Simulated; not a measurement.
Entries from a set of simulations; values are calculated unless marked as measured.

```
! title: Lattice dynamics of MgO (P6_3mc)
! method: DFT PBEsol, scalar-relativistic, plane waves, PAW; PAW set soft_1
! program: unnamed code
! settings of one run: cutoff 420 eV, 9×9×6 k-mesh, 3×3×2 q-mesh, fixed occupations, PAW set soft 1
! cost: 4 runs, 4.8 min in all on 4 threads of Arm Neoverse V2, shared host (the runs of this entry)
! notes: The program’s warnings: phonon interpolation lacks quadrupole term. The program warns that the interpolation holds no quadrupole term, so branches close to Γ can be off in this crystal. The PAW files were made for PBE and serve the other functionals too. With the macroscopic field of the longitudinal modes the top of the zone-centre spectrum lies at 707 cm⁻¹, against 520 cm⁻¹ without it. Averaged over orientations, the strongest Raman line at 532 nm and 300 K is at 431 cm⁻¹, among the modes without the field; their longitudinal partners can be Raman active too. These are harmonic frequencies at zero temperature: [rest of the remark cut]
! space group after relaxation (within 0.01 Å): P6_3mc
! volume per atom: 11.9 Å³
! gap on the k-mesh: 3.36 eV
! highest optical mode at the zone centre (no LO-TO term): 520 cm⁻¹
! top of the zone-centre spectrum with the field: 707 cm⁻¹
! lowest optical zone-centre mode: 191 cm⁻¹
! mean high-frequency dielectric constant: 3.06
! mean static dielectric constant: 6.17
! largest Born charge (third of the trace): 1.83 e
! lowest mode on the q mesh (acoustic modes at Γ apart): 125 cm⁻¹
! highest frequency on the path or at a solved wavevector: 707 cm⁻¹
! imaginary modes on the 3×3×2 q mesh: none
CELL_PARAMETERS angstrom
3.30327 0.00000 0.00000
-1.65163 2.86071 0.00000
0.00000 0.00000 5.02012
ATOMIC_POSITIONS crystal
Mg 0.33333 0.66667 0.00371
Mg 0.66667 0.33333 0.50371
O 0.33333 0.66667 0.40089
O 0.66667 0.33333 0.90089
```

[Logs are printed without paths, hosts, clocks, repeated set-up lines and the standing remarks that a program may print on its own settings, such as how far it seeks lower states.]

[Hosts, paths, dates, database ids (printed as entryN), source tags and the programs' standing remarks are cut or masked in the printed files.]
